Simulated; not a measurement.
# The substitutional impurity F_N in AlN (F-43m) at charge +1

Aim: the structure, spin and electronic states of F_N in AlN (F-43m) with charge +1. The model is a cell of 54 host atoms with 1 N taken out and 1 F put in.

Main program and level: unnamed code; plane-wave PAW DFT, r2SCAN and PBEsol; relaxation and single points of a defect supercell at fixed charge in a uniform background.

## 1. Starting point

The cell holds 54 atoms: 27 Al, 26 N and 1 F. Its edges and angles: a = 9.270 Å, b = 9.270 Å, c = 9.270 Å, α = 60.0°, β = 60.0°, γ = 60.0°. It derives from AlN (space group F-43m). Nearest the centre at fractional (0.417, 0.417, 0.417): F28 at 0.00 Å, Al27 at 1.89 Å, Al29 at 1.89 Å, Al33 at 1.89 Å, Al45 at 1.89 Å, N16 at 3.09 Å, N24 at 3.09 Å, N12 at 3.09 Å. The cell carries charge +1.

Structure file:

```xyz
54
Lattice="0.0000 6.5546 6.5546 6.5546 0.0000 6.5546 6.5546 6.5546 0.0000" Properties=species:S:1:pos:R:3 pbc="T T T"
Al    0.0000    0.0000    0.0000
N     1.0924    1.0924    1.0924
Al    2.1849    2.1849    0.0000
N     3.2773    3.2773    1.0924
Al    4.3698    4.3698    0.0000
N     5.4622    5.4622    1.0924
Al    2.1849    0.0000    2.1849
N     3.2773    1.0924    3.2773
Al    4.3698    2.1849    2.1849
N     5.4622    3.2773    3.2773
Al    6.5546    4.3698    2.1849
N     7.6471    5.4622    3.2773
Al    4.3698    0.0000    4.3698
N     5.4622    1.0924    5.4622
Al    6.5546    2.1849    4.3698
N     7.6471    3.2773    5.4622
Al    8.7395    4.3698    4.3698
N     9.8320    5.4622    5.4622
Al    0.0000    2.1849    2.1849
N     1.0924    3.2773    3.2773
Al    2.1849    4.3698    2.1849
N     3.2773    5.4622    3.2773
Al    4.3698    6.5546    2.1849
N     5.4622    7.6471    3.2773
Al    2.1849    2.1849    4.3698
N     3.2773    3.2773    5.4622
Al    4.3698    4.3698    4.3698
F     5.4622    5.4622    5.4622
Al    6.5546    6.5546    4.3698
N     7.6471    7.6471    5.4622
Al    4.3698    2.1849    6.5546
N     5.4622    3.2773    7.6471
Al    6.5546    4.3698    6.5546
N     7.6471    5.4622    7.6471
Al    8.7395    6.5546    6.5546
N     9.8320    7.6471    7.6471
Al    0.0000    4.3698    4.3698
N     1.0924    5.4622    5.4622
Al    2.1849    6.5546    4.3698
N     3.2773    7.6471    5.4622
Al    4.3698    8.7395    4.3698
N     5.4622    9.8320    5.4622
Al    2.1849    4.3698    6.5546
N     3.2773    5.4622    7.6471
Al    4.3698    6.5546    6.5546
N     5.4622    7.6471    7.6471
Al    6.5546    8.7395    6.5546
N     7.6471    9.8320    7.6471
Al    4.3698    4.3698    8.7395
N     5.4622    5.4622    9.8320
Al    6.5546    6.5546    8.7395
N     7.6471    7.6471    9.8320
Al    8.7395    8.7395    8.7395
N     9.8320    9.8320    9.8320
```

Known beforehand: the electronic dielectric constant, 4.64, and the static one, 8.52, computed on the host (DFPT, PBEsol, on the r2SCAN cell), and a cell off the functional's own equilibrium shifts the ionic part.

The cell's shortest repeat is 9.3 Å.

The total moment is held at 1 μB.

## 2. Relaxation, r2SCAN

Random displacements of about 0.05 Å break the site symmetry at the start, so that the relaxation can reach a distorted minimum if there is one. Forces are taken at one point at (¼, ¼, ¼). The cell holds 1 electron fewer than the neutral one, with a uniform background that keeps it neutral on the whole. The electron count is odd, so at least one spin is unpaired; this run locks the moment at 1 μB.

qp1_M1.relax/input.yaml

```yaml
crystal:
  lattice:
    - [0.0, 6.55463774, 6.55463774]
    - [6.55463774, 0.0, 6.55463774]
    - [6.55463774, 6.55463774, 0.0]
  atoms:
    - { symbol: Al, position: [0.0, 0.0, 0.0] }
    - { symbol: "N", position: [0.08333333, 0.08333333, 0.08333333] }
    - { symbol: Al, position: [0.0, 0.0, 0.33333333] }
    - { symbol: "N", position: [0.08333333, 0.08333333, 0.41666667] }
    - { symbol: Al, position: [0.0, 0.0, 0.66666667] }
    - { symbol: "N", position: [0.08333333, 0.08333333, 0.75] }
    - { symbol: Al, position: [0.0, 0.33333333, 0.0] }
    - { symbol: "N", position: [0.08333333, 0.41666667, 0.08333333] }
    - { symbol: Al, position: [0.0, 0.33333333, 0.33333333] }
    - { symbol: "N", position: [0.08333333, 0.41666667, 0.41666667] }
    - { symbol: Al, position: [0.0, 0.33333333, 0.66666667] }
    - { symbol: "N", position: [0.08333333, 0.41666667, 0.75] }
    - { symbol: Al, position: [0.0, 0.66666667, 0.0] }
    - { symbol: "N", position: [0.08333333, 0.75, 0.08333333] }
    - { symbol: Al, position: [0.0, 0.66666667, 0.33333333] }
    - { symbol: "N", position: [0.08333333, 0.75, 0.41666667] }
    - { symbol: Al, position: [0.0, 0.66666667, 0.66666667] }
    - { symbol: "N", position: [0.08333333, 0.75, 0.75] }
    - { symbol: Al, position: [0.33333333, 0.0, 0.0] }
    - { symbol: "N", position: [0.41666667, 0.08333333, 0.08333333] }
    - { symbol: Al, position: [0.33333333, 0.0, 0.33333333] }
    - { symbol: "N", position: [0.41666667, 0.08333333, 0.41666667] }
    - { symbol: Al, position: [0.33333333, 0.0, 0.66666667] }
    - { symbol: "N", position: [0.41666667, 0.08333333, 0.75] }
    - { symbol: Al, position: [0.33333333, 0.33333333, 0.0] }
    - { symbol: "N", position: [0.41666667, 0.41666667, 0.08333333] }
    - { symbol: Al, position: [0.33333333, 0.33333333, 0.33333333] }
    - { symbol: F, position: [0.41666667, 0.41666667, 0.41666667] }
    - { symbol: Al, position: [0.33333333, 0.33333333, 0.66666667] }
    - { symbol: "N", position: [0.41666667, 0.41666667, 0.75] }
    - { symbol: Al, position: [0.33333333, 0.66666667, 0.0] }
    - { symbol: "N", position: [0.41666667, 0.75, 0.08333333] }
    - { symbol: Al, position: [0.33333333, 0.66666667, 0.33333333] }
    - { symbol: "N", position: [0.41666667, 0.75, 0.41666667] }
    - { symbol: Al, position: [0.33333333, 0.66666667, 0.66666667] }
    - { symbol: "N", position: [0.41666667, 0.75, 0.75] }
    - { symbol: Al, position: [0.66666667, 0.0, 0.0] }
    - { symbol: "N", position: [0.75, 0.08333333, 0.08333333] }
    - { symbol: Al, position: [0.66666667, 0.0, 0.33333333] }
    - { symbol: "N", position: [0.75, 0.08333333, 0.41666667] }
    - { symbol: Al, position: [0.66666667, 0.0, 0.66666667] }
    - { symbol: "N", position: [0.75, 0.08333333, 0.75] }
    - { symbol: Al, position: [0.66666667, 0.33333333, 0.0] }
    - { symbol: "N", position: [0.75, 0.41666667, 0.08333333] }
    - { symbol: Al, position: [0.66666667, 0.33333333, 0.33333333] }
    - { symbol: "N", position: [0.75, 0.41666667, 0.41666667] }
    - { symbol: Al, position: [0.66666667, 0.33333333, 0.66666667] }
    - { symbol: "N", position: [0.75, 0.41666667, 0.75] }
    - { symbol: Al, position: [0.66666667, 0.66666667, 0.0] }
    - { symbol: "N", position: [0.75, 0.75, 0.08333333] }
    - { symbol: Al, position: [0.66666667, 0.66666667, 0.33333333] }
    - { symbol: "N", position: [0.75, 0.75, 0.41666667] }
    - { symbol: Al, position: [0.66666667, 0.66666667, 0.66666667] }
    - { symbol: "N", position: [0.75, 0.75, 0.75] }
  host:
    repeats: [3, 3, 3]
    atoms:
      - { symbol: Al, position: [0.0, 0.0, 0.0] }
      - { symbol: "N", position: [0.25, 0.25, 0.25] }
total_charge: 1
basis:
  ecutwfc: 500
  xc_grid: 2
hamiltonian:
  xc: r2scan
kpoints:
  mp_grid: { grid: [1, 1, 1], shift: [0.25, 0.25, 0.25] }
magnetization:
  spin_polarized: true
  initial_magnetization: 1
  spin_locking: { lock_magnetization: hard }
scf:
  occupations: { method: fixed }
  max_iter: 80
output:
  forces: true
  charged_corrections:
    epsilon: 4.64
    static_epsilon: 8.52
    defect_position: [0.416667, 0.416667, 0.416667]
relax:
  f_tol: 0.02
  max_steps: 80
  random_displacement: { amplitude: 0.05, seed: 3290 }
checkpoint:
  write: "../qp1_M1.relax.run"
  compress: false
  write_wavefunctions: true
  write_every: 100000
```

Launch:

```bash
dft run input.yaml --threads 4 --pin off --max-ram 7536MiB --backend cpu --events-out ev --progress --plain --runs-dir out
```

Numbers of over 12 decimals in the logs are rounded to 6 here.

The program printed:

```text
[... repeated set-up lines and file paths are left out, and long positions are rounded to six places ...]
Warning: This run holds its total moment fixed (magnetization.spin_locking.lock_magnetization: hard) and mixes its density by anderson or broyden (scf.mixing.algorithm, typed or taken by auto). [...]
Engine: dft, aarch64-unknown-linux-gnu
Pseudopotentials: kind: paw
Pseudopotential: Al, paw, valence charge 3, recommended cutoff 500 eV (meta_gga), Al.paw
Pseudopotential: N, paw, valence charge 5, recommended cutoff 500 eV (meta_gga), N.paw
Pseudopotential: F, paw, valence charge 7, recommended cutoff 500 eV (meta_gga), F.paw
Functional definition: r2SCAN
  parameter k0 = 0.174
  parameter k1 = 0.065
  parameter a1 = 4.9479
  exchange = r2scan_x(k0 = k0, k1 = k1, a1 = a1)
  correlation = r2scan_c
Crystal: 54 atoms, lattice volume = 563.217 Å³
Basis set: ecut = 500 eV, 14331 PW (Γ), exchange–correlation on 144×144×144 points (8 copies of the dense FFT grid, shifted against one another)
Bands: 163, of which v1, the nominal top of the filled ones, is band 109 counted from 1 (108 counted from 0)
Symmetry: 1 space group operations
k-points: 1
Non-local potential: Al, projectors of the file, l = 0: 2, l = 1: 2, l = 2: 1
Non-local potential: N, projectors of the file, l = 0: 2, l = 1: 2, l = 2: 1
Non-local potential: F, projectors of the file, l = 0: 2, l = 1: 2, l = 2: 1
PAW form: soft (Blöchl's): semilocal exchange-correlation on the pseudo side does not see the compensation charge
PAW frozen core: Al, regenerated for the run's functional (the file was generated under x = pbe(κ = 0.804, μ = 0.219515), c = pbe(β = 0.066725))
PAW frozen core: N, regenerated for the run's functional (the file was generated under x = pbe(κ = 0.804, μ = 0.219515), c = pbe(β = 0.066725))
PAW frozen core: F, regenerated for the run's functional (the file was generated under x = pbe(κ = 0.804, μ = 0.219515), c = pbe(β = 0.066725))
PAW one-centre angular grid: Al, 302 points (default); XC on 160 Gauss nodes
PAW one-centre angular grid: N, 302 points (default); XC on 160 Gauss nodes
PAW one-centre angular grid: F, 302 points (default); XC on 160 Gauss nodes
Initial density: superposition of atomic densities (chi_scale 0.1, normalization cell, long waves kept (reshape's long-wave potential 0.46 eV rms))
Starting moments: Σ|m| = 1 μB on 54 of 54 sites
Initial wavefunctions: pseudopotential atomic-orbital guess
Functional: x = r2scan, c = r2scan; τ floored in thin density (d = 2e-4 eV/Å³)
SCF iter   1: F=—  HF=-25541.255205 eV  |F-HF|=—  |Δ(HF+E_count)|=         —  Δρ=8.02e-2 (↑8.01e-2 ↓8.02e-2)  dr2=2.00e2  dr2_τ=4.42e0  dr2_m=3.77e-3  M=1.000 μB ∫|m|=1.001 μB  β_m=1.20  ethr=3.10e-3  ⟨swp⟩=5.0  Hψ=1068  notcnv=0  defer=102
preconditioner: auto → Resta (q_TF=auto, 2.327 Å⁻¹)  ε∞=3.2  [insulator: Δε(μ)=0.813 eV  Ē_g=15.446 eV  n_scr=112 (ndim 8)  ℏωp=23.0 eV  f_vac=0.000  ε∞_Penn≈3.2]
spin=Collinear: Resta preconditioning applied to the charge; magnetization (m = ρ↑ − ρ↓) channel mixes plain (no charge-response kernel on spin).
SCF iter   2: F=—  HF=-25500.514602 eV  |F-HF|=—  |Δ(HF+E_count)|=    4.07e1  Δρ=3.71e-2 (↑3.70e-2 ↓3.71e-2)  dr2=4.94e1  dr2_τ=4.54e-1  dr2_m=6.67e-3  M=1.000 μB ∫|m|=1.063 μB  β_m=1.20  ethr=3.10e-3  ⟨swp⟩=3.5  Hψ=744  notcnv=0  defer=102  κ⁻¹=1.0e0(r=1)
SCF iter   3: F=—  HF=-25492.460968 eV  |F-HF|=—  |Δ(HF+E_count)|=    8.05e0  Δρ=1.97e-2 (↑1.97e-2 ↓1.95e-2)  dr2=7.08e0  dr2_τ=7.59e-2  dr2_m=3.04e-3  M=1.000 μB ∫|m|=1.155 μB  β_m=1.20  ethr=3.10e-3  ⟨swp⟩=3.0  Hψ=582  notcnv=0  defer=102  κ⁻¹=7.2e-2(r=2)
SCF iter   4: F=—  HF=-25492.564771 eV  |F-HF|=—  |Δ(HF+E_count)|=   1.04e-1  Δρ=1.31e-2 (↑1.31e-2 ↓1.30e-2)  dr2=2.20e0  dr2_τ=2.98e-2  dr2_m=4.21e-4  M=1.000 μB ∫|m|=1.126 μB  β_m=1.20  ethr=3.10e-3  ⟨swp⟩=3.0  Hψ=467  notcnv=0  defer=103  κ⁻¹=5.7e-3(r=3)
SCF iter   5: F=—  HF=-25492.532240 eV  |F-HF|=—  |Δ(HF+E_count)|=   3.25e-2  Δρ=2.69e-3 (↑2.28e-3 ↓2.69e-3)  dr2=1.01e-1  dr2_τ=1.69e-3  dr2_m=9.89e-4  M=1.000 μB ∫|m|=1.088 μB  β_m=1.20  ethr=1.01e-3  ⟨swp⟩=3.5  Hψ=523  notcnv=0  defer=102  κ⁻¹=5.1e-4(r=4)
SCF iter   6: F=—  HF=-25492.543107 eV  |F-HF|=—  |Δ(HF+E_count)|=   1.09e-2  Δρ=1.18e-3 (↑1.18e-3 ↓1.11e-3)  dr2=2.20e-2  dr2_τ=3.03e-4  dr2_m=1.11e-4  M=1.000 μB ∫|m|=1.094 μB  β_m=1.20  ethr=4.67e-5  ⟨swp⟩=2.5  Hψ=452  notcnv=0  defer=105  κ⁻¹=1.2e-4(r=5)
SCF iter   7: F=—  HF=-25492.546390 eV  |F-HF|=—  |Δ(HF+E_count)|=   3.28e-3  Δρ=5.80e-4 (↑5.76e-4 ↓5.80e-4)  dr2=4.75e-3  dr2_τ=7.45e-5  dr2_m=5.01e-5  M=1.000 μB ∫|m|=1.094 μB  β_m=1.20  ethr=1.01e-5  ⟨swp⟩=3.5  Hψ=455  notcnv=0  defer=105  κ⁻¹=2.9e-5(r=6)
SCF iter   8: F=—  HF=-25492.547715 eV  |F-HF|=—  |Δ(HF+E_count)|=   1.33e-3  Δρ=2.20e-4 (↑2.15e-4 ↓2.20e-4)  dr2=6.63e-4  dr2_τ=1.03e-5  dr2_m=9.00e-6  M=1.000 μB ∫|m|=1.089 μB  β_m=1.20  ethr=2.19e-6  ⟨swp⟩=2.0  Hψ=491  notcnv=0  defer=105  κ⁻¹=6.0e-6(r=7)
SCF iter   9: F=—  HF=-25492.547940 eV  |F-HF|=—  |Δ(HF+E_count)|=   2.25e-4  Δρ=9.64e-5 (↑9.52e-5 ↓9.64e-5)  dr2=1.71e-4  dr2_τ=1.87e-6  dr2_m=8.76e-7  M=1.000 μB ∫|m|=1.089 μB  β_m=1.20  ethr=3.05e-7  ⟨swp⟩=2.0  Hψ=371  notcnv=0  defer=105  κ⁻¹=7.7e-7(r=8)
[...]
relax step   8: F+E_penalty+E_count = -25495.64648069 eV  Δ(F+E_penalty+E_count) = -7.770e-4 eV  max|allowed force component| = 5.052e-2 eV/Å  Δτ_max = 0.0145 Å  (7 SCF iters, dr2 threshold 6.36e-7 eV, accepted)
[...]
relax step   9: F+E_penalty+E_count = -25495.64676330 eV  Δ(F+E_penalty+E_count) = -2.826e-4 eV  max|allowed force component| = 9.500e-3 eV/Å  Δτ_max = 0.0059 Å  (7 SCF iters, accepted)
NSCF: frozen V_eff on 1 k-points
the band table was solved once a step of the walk had ended and its energy, with any forces and stress, was formed, with the checks that follow a solve (1929 applications of the Hamiltonian). They found nothing against the state; [...]
iter 1 solved again at ethr=7.55e-12 eV; its pass at ethr=3.10e-3 eV (dr2=1.64e-8 eV) is discarded
SCF iter   1: F=—  HF=-25495.646763 eV  |F-HF|=—  |Δ(HF+E_count)|=         —  Δρ=1.25e-6 (↑1.25e-6 ↓1.24e-6)  dr2=1.64e-8  dr2_τ=4.71e-10  dr2_m=1.77e-10  M=1.000 μB ∫|m|=1.076 μB  β_m=1.20  ethr=7.55e-12  ⟨swp⟩=1.0  Hψ=910  notcnv=0
SCF iter   2: F=-25495.646763 eV  HF=-25495.646763 eV  |F-HF|=4.61e-9  |Δ(HF+E_count)|=   4.19e-9  Δρ=8.99e-7 (↑8.98e-7 ↓8.99e-7)  dr2=8.81e-9  dr2_τ=2.14e-10  dr2_m=6.14e-12  M=1.000 μB ∫|m|=1.076 μB  ethr=7.55e-12  ⟨swp⟩=2.5  Hψ=552  notcnv=0
SCF 10 converged in 2 iterations: F = -25495.646763 eV  dr2 = 8.81e-9
NSCF: frozen V_eff on 1 k-points
the band table was solved once a step of the walk had ended and its energy, with any forces and stress, was formed, with the checks that follow a solve (1285 applications of the Hamiltonian). They found nothing against the state; [...]
SCF converged after 2 iterations
Stability not checked: this state was not tested for a lower state beside it, because the mixer in use, unlike msr1, does not test its closes by its own steps (another_mixer; see scf.mixing.algorithm and scf.lower_state_search)
Magnetization: 1.0000 μB (109.0000 up, 108.0000 down)
Absolute magnetization: 1.0823 μB (∫|ρ↑−ρ↓|, with the PAW one-centre terms)
Spin contamination: 0.0037 ħ² per cell (⟨S²⟩ above its minimum at these occupations)
Per-site moments (μB) at R_I (Å): [(0.000221062, 0.778903), (0.000773921, 0.778279), (0.00124186, 0.778279), [... 51 left out ...]
Free energy (F): -25495.646763 eV
Harris-Foulkes:  -25495.646763 eV  (|F-HF|=4.61e-9)
Internal energy: -25495.646763 eV  (E = F + TS)
E sigma→0 (E₀):  -25495.646763 eV
Fermi energy:    9.553060 (↑ 9.553060, ↓ 6.714452) eV
--- Per-component energies (eV) ---
  E_band       = 271.880405
  E_kinetic    = 4409.510121
  E_local      = -6516.694404  (includes V_loc(G=0)·N_el)
  E_nonlocal   = 1491.672182
  E_hartree    = 2316.679225
  E_xc         = -2679.534924
  E_vxc        = -3235.772722  (∫ρ·V_xc dr)
  E_paw        = -16341.311273  (= ΣΔE_a)
  E_vpaw       = -685.666017  (= ΣTr[D̂ρ^β])
  E_aug_tail   = 0.001475  (compensation charges beyond the density's cutoff)
  E_vtau       = 175.471308  (kinetic-family band-sum trace: ∫τ·v_τ [+ j·A + Jᵃ·Aᵃ] dr)
  E_ewald      = -8173.546177
  E_core_change = -2.422988  (= ΣΔE_core)
  E_smearing   = -0.000000  (= −TS)
  E_closure    = -0.000000  (closes the sum)
  E_deformation_potential = 17.163931  (in the stress; not in F)
  Σ components = -25495.646763   (vs F -25495.646763, Δ=0.00e0)
--- Forces (eV/Å), atoms counted from 1 ---
  atom   1  Al     0.00067449    -0.00000284    -0.00106029
  atom   2  N      0.00047679     0.00075467    -0.00232877
  [... 9 atoms left out ...]
  atom  12  N      0.00092439     0.00229987     0.00001787
  [... 3 atoms left out ...]
  atom  16  N     -0.00205382     0.00213264     0.00242996
  [... 7 atoms left out ...]
  atom  24  N      0.00190907    -0.00104755    -0.00014561
  [... 2 atoms left out ...]
  atom  27  Al     0.00203046    -0.00617110    -0.00876074
  atom  28  F      0.00914518     0.00988118     0.00006293
  atom  29  Al     0.00579884    -0.00257084    -0.00255632
  atom  30  N      0.00157095     0.00055471    -0.00256805
  [... 1 atom left out ...]
  atom  32  N      0.00152674     0.00079865    -0.00331095
  atom  33  Al     0.00147946    -0.00649760    -0.00095496
  [... 11 atoms left out ...]
  atom  45  Al    -0.00420104    -0.00069184     0.00808051
  [... 9 atoms left out ...]
  max |Σ_I F_I| component: 4.19e-2 eV/Å
--- Charged-cell corrections in eV (Makov–Payne, q = +1.000 e, ε = 8.520) ---
  F (periodic)     = -25495.646763  (uncorrected; the corrections below are reported, never added to it)
  E_corr1          = +0.295549  (monopole, q²α_M/2εL)
  F Makov-Payne    = -25495.351214  (F + E_corr1; no measured alignment; for a localised charge, not one spread in a band: unchecked)
  no potential alignment in this run, which stands beside a crystal: run the host's input off dft write-host-input, and read the two finished runs by dft place-levels (neither reads a slab, a wire or a sheet, whose cell leaves a vacuum)
--- Band table (eV) ---
  k-point 0 ↑: bands = ["-20.0315", "-8.8542", "-8.1501", "-7.8374", [... 155 left out ...] "18.0158", "18.4061", "18.4770", "18.7231"]
  k-point 0 ↓: bands = ["-19.9077", "-8.8389", "-8.1317", "-7.8190", [... 155 left out ...] "18.0692", "18.4975", "18.5437", "18.7628"]
--- Relaxed structure (9 steps of the walk, 9 accepted, 0 SCFs on fresh bases) ---
  F+E_penalty+E_count = -25495.64676330 eV   max|allowed force component| = 9.500e-3 eV/Å
  atoms:
    - { symbol: Al, position: [-0.000375, -0.000303, -6.413889380851243e-5] }
    - { symbol: N, position: [0.083256, 0.083328, 0.084279] }
    [... 9 atoms left out ...]
    - { symbol: N, position: [0.077416, 0.418443, 0.753086] }
    [... 3 atoms left out ...]
    - { symbol: N, position: [0.085689, 0.748242, 0.417108] }
    [... 7 atoms left out ...]
    - { symbol: N, position: [0.418405, 0.077439, 0.753101] }
    [... 2 atoms left out ...]
    - { symbol: Al, position: [0.321188, 0.321180, 0.338547] }
    - { symbol: F, position: [0.458366, 0.458558, 0.379298] }
    - { symbol: Al, position: [0.321220, 0.321211, 0.684859] }
    - { symbol: N, position: [0.414661, 0.414738, 0.747065] }
    [... 1 atom left out ...]
    - { symbol: N, position: [0.417371, 0.751801, 0.081004] }
    - { symbol: Al, position: [0.328458, 0.694925, 0.322183] }
    [... 11 atoms left out ...]
    - { symbol: Al, position: [0.694749, 0.328482, 0.322252] }
    [... 9 atoms left out ...]
```

Wall time 2.7 min (4 threads of Arm Neoverse V1, shared host); peak memory 1.8 GiB.

Relaxation path:

```csv
step,energy less that of the first step (eV),largest force component (eV/Å)
1,0.0000,3.3794
2,-2.0388,1.7578
3,-2.8809,0.7682
4,-3.0252,0.6387
5,-3.0692,0.3241
6,-3.0905,0.1655
7,-3.0977,0.0646
8,-3.0985,0.0505
9,-3.0988,0.0095
```

The atoms that moved most (Å, from the sites as typed, ahead of the random displacement, the mean shift of all atoms taken out):

```csv
atom,dx,dy,dz,length
F28,0.027,0.026,0.541,0.543
Al33,0.110,-0.107,0.147,0.212
Al45,-0.107,0.109,0.146,0.211
Al27,-0.048,-0.047,-0.166,0.179
Al29,0.037,0.038,-0.165,0.174
N30,-0.034,-0.034,-0.032,0.058
N26,0.030,0.030,-0.032,0.053
N24,-0.021,0.030,-0.034,0.050
```

The largest force component ends at 0.0095 eV/Å, within the tolerance of 0.02 eV/Å. The energy fell by 3.10 eV, counted from the randomly displaced start.

Neighbours of F28 at the end:

```csv
atom,distance (Å)
Al33,1.836
Al45,1.836
Al29,2.381
Al27,2.442
N46,2.738
N34,2.738
N32,2.771
N44,2.771
```

[end of part 1 of 2]

[Logs are printed without paths, hosts, clocks, repeated set-up lines and the standing remarks that a program may print on its own settings, such as how far it seeks lower states.]

[Hosts, paths, dates, database ids (printed as entryN), source tags and the programs' standing remarks are cut or masked in the printed files.]

[A defect's name tells the site on which it was built; relaxed atoms can leave that site.]

[For some hosts the program warned that the k-mesh of the response run may be too coarse for force constants and the static dielectric constant; such warnings are not shown here.]
